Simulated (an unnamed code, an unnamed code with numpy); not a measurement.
# GaP: band edges, effective masses and transport, part 2 of 2

Wanted: the gap, valleys, effective masses and constant-relaxation-time transport of GaP.

unnamed code; DFT LDA, scalar-relativistic, plane waves, norm-conserving pseudopotentials.

So far. Step 5 (Band mesh and path): The path shows an indirect gap of 1.39 eV (valence top at Γ, conduction bottom between Γ and X). The least direct gap is 1.89 eV. Step 8 (Effective masses): The refined gap is 1.389 eV, 49 meV under the value on the ground-state mesh, which misses an extremum. The valence top is threefold here, which spin–orbit coupling would split.

## Step 9: Transport from the interpolated bands (continued)

Rigid bands, constant relaxation time; rows that the mesh does not resolve are left out; x, y and z agree. Transport, by row, the first 40 of 48 rows:

| T (K) | doping (cm^-3, + holes) | mu - E_VBM (eV) | S x (uV/K) | sigma/tau x (1/(Ω m s)) | kappa_e/tau x (W/(m K s)) | S² sigma/tau x (W/(m K² s)) | R_H, B along z (cm³/C) | Lorenz number (1e-8 V²/K²) | conductivity mass (m_e) | minority/majority carriers | mean S with tau ~ 1/DOS (uV/K) |
| --- | --- | --- | --- | --- | --- | --- | --- | --- | --- | --- | --- |
| 300 | -1.00e21 | 1.637 | -56 | 6.65e19 | 5.02e14 | 2.08e11 | -0.00373 | 2.52 | 0.424 | 9.60e-30 | -22.8 |
| 300 | -3.00e20 | 1.505 | -80.7 | 2.17e19 | 1.47e14 | 1.41e11 | -0.0154 | 2.25 | 0.39 | 5.40e-27 | -48.4 |
| 300 | -1.00e20 | 1.437 | -145.4 | 7.91e18 | 4.62e13 | 1.67e11 | -0.0502 | 1.95 | 0.356 | 2.20e-25 | -108.5 |
| 300 | -3.00e19 | 1.391 | -236.2 | 2.48e18 | 1.35e13 | 1.38e11 | -0.171 | 1.81 | 0.341 | 4.30e-24 | -191.4 |
| 300 | -1.00e19 | 1.359 | -326.6 | 8.38e17 | 4.46e12 | 8.94e10 | -0.517 | 1.77 | 0.336 | 4.60e-23 | -278.6 |
| 300 | -3.00e18 | 1.326 | -428.8 | 2.53e17 | 1.33e12 | 4.65e10 | -1.73 | 1.76 | 0.335 | 5.50e-22 | -379.5 |
| 300 | -1.00e18 | 1.297 | -523 | 8.44e16 | 4.44e11 | 2.31e10 | -5.18 | 1.75 | 0.334 | 5.00e-21 | -473.4 |
| 300 | -1.00e17 | 1.237 | -721.2 | 8.44e15 | 4.44e10 | 4.39e9 | -51.9 | 1.75 | 0.334 | 5.10e-19 | -671.4 |
| 300 | 1.00e17 | 0.1482 | 739.2 | 6.52e15 | 4.40e10 | 3.56e9 | 72.1 | 2.25 | 0.432 | 5.10e-19 | 657.1 |
| 300 | 1.00e18 | 0.0884 | 541.1 | 6.53e16 | 4.41e11 | 1.91e10 | 7.2 | 2.25 | 0.432 | 5.00e-21 | 459 |
| 300 | 3.00e18 | 0.0594 | 447.2 | 1.96e17 | 1.32e12 | 3.93e10 | 2.39 | 2.25 | 0.43 | 5.40e-22 | 365 |
| 300 | 1.00e19 | 0.0263 | 346 | 6.61e17 | 4.43e12 | 7.91e10 | 0.709 | 2.23 | 0.427 | 4.50e-23 | 264 |
| 300 | 3.00e19 | -0.0074 | 258.4 | 2.02e18 | 1.33e13 | 1.35e11 | 0.229 | 2.19 | 0.417 | 4.10e-24 | 178.3 |
| 300 | 1.00e20 | -0.0537 | 171.6 | 7.04e18 | 4.29e13 | 2.07e11 | 0.0632 | 2.03 | 0.4 | 2.10e-25 | 111.3 |
| 300 | 3.00e20 | -0.1159 | 95 | 2.20e19 | 1.32e14 | 1.98e11 | 0.019 | 2 | 0.385 | 6.20e-27 | 75.4 |
| 300 | 1.00e21 | -0.2572 | 38.2 | 6.74e19 | 4.80e14 | 9.83e10 | 0.00515 | 2.38 | 0.418 | 7.80e-30 | 19.3 |
| 600 | -1.00e21 | 1.623 | -105 | 6.83e19 | 1.01e15 | 7.54e11 | -0.00393 | 2.46 | 0.412 | 2.40e-15 | -53.2 |
| 600 | -3.00e20 | 1.484 | -157.7 | 2.12e19 | 2.99e14 | 5.27e11 | -0.0146 | 2.35 | 0.399 | 1.20e-13 | -101 |
| 600 | -1.00e20 | 1.399 | -233.5 | 7.36e18 | 9.52e13 | 4.02e11 | -0.0466 | 2.16 | 0.383 | 1.80e-12 | -177.7 |
| 600 | -3.00e19 | 1.326 | -330.5 | 2.25e18 | 2.80e13 | 2.46e11 | -0.159 | 2.07 | 0.375 | 2.50e-11 | -274.1 |
| 600 | -1.00e19 | 1.267 | -423.2 | 7.56e17 | 9.25e12 | 1.35e11 | -0.48 | 2.04 | 0.373 | 2.30e-10 | -366.4 |
| 600 | -3.00e18 | 1.203 | -526.2 | 2.27e17 | 2.77e12 | 6.30e10 | -1.6 | 2.03 | 0.372 | 2.70e-9 | -469.3 |
| 600 | -1.00e18 | 1.146 | -620.7 | 7.58e16 | 9.23e11 | 2.92e10 | -4.81 | 2.03 | 0.372 | 2.40e-8 | -563.8 |
| 600 | -1.00e17 | 1.027 | -819 | 7.59e15 | 9.23e10 | 5.09e9 | -48.1 | 2.03 | 0.371 | 2.40e-6 | -762.1 |
| 600 | 1.00e17 | 0.3581 | 832.3 | 6.98e15 | 7.40e10 | 4.84e9 | 60.7 | 1.77 | 0.404 | 2.40e-6 | 769.9 |
| 600 | 1.00e18 | 0.2389 | 633.9 | 6.98e16 | 7.39e11 | 2.81e10 | 6.06 | 1.76 | 0.404 | 2.40e-8 | 571.7 |
| 600 | 3.00e18 | 0.1818 | 539.3 | 2.10e17 | 2.22e12 | 6.10e10 | 2.02 | 1.76 | 0.403 | 2.70e-9 | 477.4 |
| 600 | 1.00e19 | 0.1185 | 436 | 6.99e17 | 7.39e12 | 1.33e11 | 0.604 | 1.76 | 0.403 | 2.30e-10 | 375.1 |
| 600 | 3.00e19 | 0.0587 | 342.4 | 2.10e18 | 2.22e13 | 2.47e11 | 0.199 | 1.76 | 0.402 | 2.50e-11 | 284.4 |
| 600 | 1.00e20 | -0.0136 | 241.7 | 7.07e18 | 7.49e13 | 4.13e11 | 0.0582 | 1.77 | 0.399 | 1.80e-12 | 192.9 |
| 600 | 3.00e20 | -0.0974 | 153.8 | 2.12e19 | 2.36e14 | 5.02e11 | 0.0185 | 1.85 | 0.398 | 1.20e-13 | 119.8 |
| 600 | 1.00e21 | -0.2484 | 76.7 | 6.63e19 | 8.76e14 | 3.90e11 | 0.00514 | 2.2 | 0.425 | 1.90e-15 | 46.6 |
| 900 | -1.00e21 | 1.601 | -146.7 | 6.97e19 | 1.47e15 | 1.50e12 | -0.00403 | 2.35 | 0.404 | 2.20e-10 | -85.1 |
| 900 | -3.00e20 | 1.446 | -218.7 | 2.11e19 | 4.50e14 | 1.01e12 | -0.0141 | 2.37 | 0.401 | 5.40e-9 | -148.4 |
| 900 | -1.00e20 | 1.34 | -301.1 | 7.15e18 | 1.49e14 | 6.48e11 | -0.0439 | 2.31 | 0.394 | 6.30e-8 | -230.3 |
| 900 | -3.00e19 | 1.239 | -400.2 | 2.16e18 | 4.44e13 | 3.47e11 | -0.148 | 2.28 | 0.391 | 7.80e-7 | -329.3 |
| 900 | -1.00e19 | 1.151 | -493.5 | 7.23e17 | 1.48e13 | 1.76e11 | -0.447 | 2.27 | 0.39 | 7.20e-6 | -422.6 |
| 900 | -3.00e18 | 1.057 | -596.6 | 2.17e17 | 4.49e12 | 7.73e10 | -1.49 | 2.3 | 0.389 | 8.10e-5 | -525.8 |
| 900 | -1.00e18 | 0.9719 | -689.9 | 7.25e16 | 1.66e12 | 3.45e10 | -4.47 | 2.54 | 0.389 | 7.30e-4 | -619 |
| 900 | -1.00e17 | 0.7983 | -769.2 | 8.21e15 | 1.76e12 | 4.86e9 | -34.5 | 23.8 | - | 0.064 | -699.8 |

Mean of the diagonal. The Seebeck coefficient by p-type doping:

| p-type doping (cm^-3) | 300 K (μV/K) | 600 K (μV/K) | 900 K (μV/K) |
| --- | --- | --- | --- |
| 1.0e17 | 739 | 832 | 748 |
| 1.0e18 | 541 | 634 | 680 |
| 3.0e18 | 447 | 539 | 586 |
| 1.0e19 | 346 | 436 | 483 |
| 3.0e19 | 258 | 342 | 389 |
| 1.0e20 | 172 | 242 | 287 |
| 3.0e20 | 95 | 154 | 196 |
| 1.0e21 | 38.2 | 76.7 | 111 |

The density of states has structure finer than the step of the table below, so its rows give means over 0.2 eV, whole bins alone (the curve runs from -1.5 to 2.88 eV). Peaks (eV: height): -1.28: 1.32, 2.68: 1.90, 2.86: 1.80.

Density of states against energy, zero at the valence-band maximum; means over each step:

energy (eV), density of states (states/eV/cell) and a bar:
```
     -1.4       1.23 ########################
     -1.2       1.14 ######################
     -1.0       0.77 ###############
     -0.8       0.57 ###########
     -0.6       0.44 #########
     -0.4       0.32 ######
     -0.2       0.20 ####
      0.0       0.04 #
      0.2       0.00 
      0.4       0.00 
      0.6       0.00 
      0.8       0.00 
      1.0       0.00 
      1.2       0.00 
      1.4       0.05 #
      1.6       0.24 #####
      1.8       0.46 #########
      2.0       0.65 #############
      2.2       0.85 #################
      2.4       1.11 ######################
      2.6       1.52 ##############################
```

Settings: bands on 16×16×16 points, 940 star functions (5 a point), sums on 99×99×99; no shift of the gap.

The thermal density-of-states mass of electrons, 1.2 mₑ, agrees with 1.2 mₑ from the curvature and the valley count.

## Step 10: Outcome

```yaml
gap: 1.389 eV, indirect
valence_band_maximum: Γ
conduction_band_minimum: Γ–X at 0.86
electron_masses_m: 0.221, 0.221, 1.1
electron_valleys: 6
hole_masses_along_100_from_the_top_branch_down_m: 0.357, 0.357, 0.111
hole_masses_along_111_from_the_top_branch_down_m: 0.848, 0.848, 0.0818
seebeck_coefficient_at_300_k_n_type_1e19_cm_minus3_x_y_z: -327, -327, -327 µV/K
seebeck_coefficient_at_300_k_p_type_1e19_cm_minus3_x_y_z: 346, 346, 346 µV/K
```

In words: GaP has an indirect gap of 1.39 eV at this level, from Γ to Γ–X at 0.86, with conductivity masses of 0.30 mₑ (from the curvature) for electrons and 0.43 mₑ (thermal average) for holes. The conduction valley is strongly anisotropic: its heaviest mass is 5.0 times its lightest. A second conduction valley lies only 0.221 eV higher and fills at high doping or temperature. The valence top is 3-fold degenerate, so holes have several branches whose masses depend on direction. Spin–orbit coupling, left out here, would split a branch off, which lowers the hole density of states and the p-type Seebeck coefficient. At 1e20 cm⁻³ and 300 K the power factor over τ is larger for holes, by a factor of 1.2; equal relaxation times are assumed, which favours heavy bands. Between 1e17 and 1e18 cm⁻³ the Seebeck coefficient of holes falls by 198 µV/K, the (k/e) ln 10 = 198 µV/K a decade of a non-degenerate gas. At 300 K and 1e18 cm⁻³ the holes give a Lorenz number of 2.25e-8 V²/K², against 1.86e-8 for one parabolic band: non-parabolic or further bands raise it, and so does an edge that the interpolation resolves poorly, so the value is rough. Semilocal functionals usually give gaps that are too small, and light masses that are too light along with them. Spin–orbit coupling is left out, which can shift and split bands of the heavier elements.

Wall times in the study that this comes from, which may hold more runs than are used here (unnamed code, LDA, GaP, 2 atoms, cutoff 1088.5 eV), all on 4 threads of Intel Xeon at 2.50GHz (Skylake/Cascade Lake), shared host:

| run | k-mesh | dense mesh | runs | wall time |
| --- | --- | --- | --- | --- |
| SCF | 6×6×6 | – | 1 | 2.7 s |
| cell relaxation | 8×8×8 | – | 2 | 13 to 23 s each |
| SCF, dense-mesh levels and bands, from a saved state | 8×8×8 | 16×16×16 | 1 | 16 s |
| SCF and states at listed k-points, from a saved state | 8×8×8 | – | 3 | 5 to 19 s each |

Each time is that of one step. Some steps read the files of earlier runs, which need not all be listed here.

[Launcher and loader lines and one remark on files are left out of these logs.]

[Logs are printed without paths, hosts, clocks, repeated set-up lines and the standing remarks that a program may print on its own settings, such as how far it seeks lower states.]

[Hosts, paths, dates, database ids (printed as entryN), source tags and the programs' standing remarks are cut or masked in the printed files.]
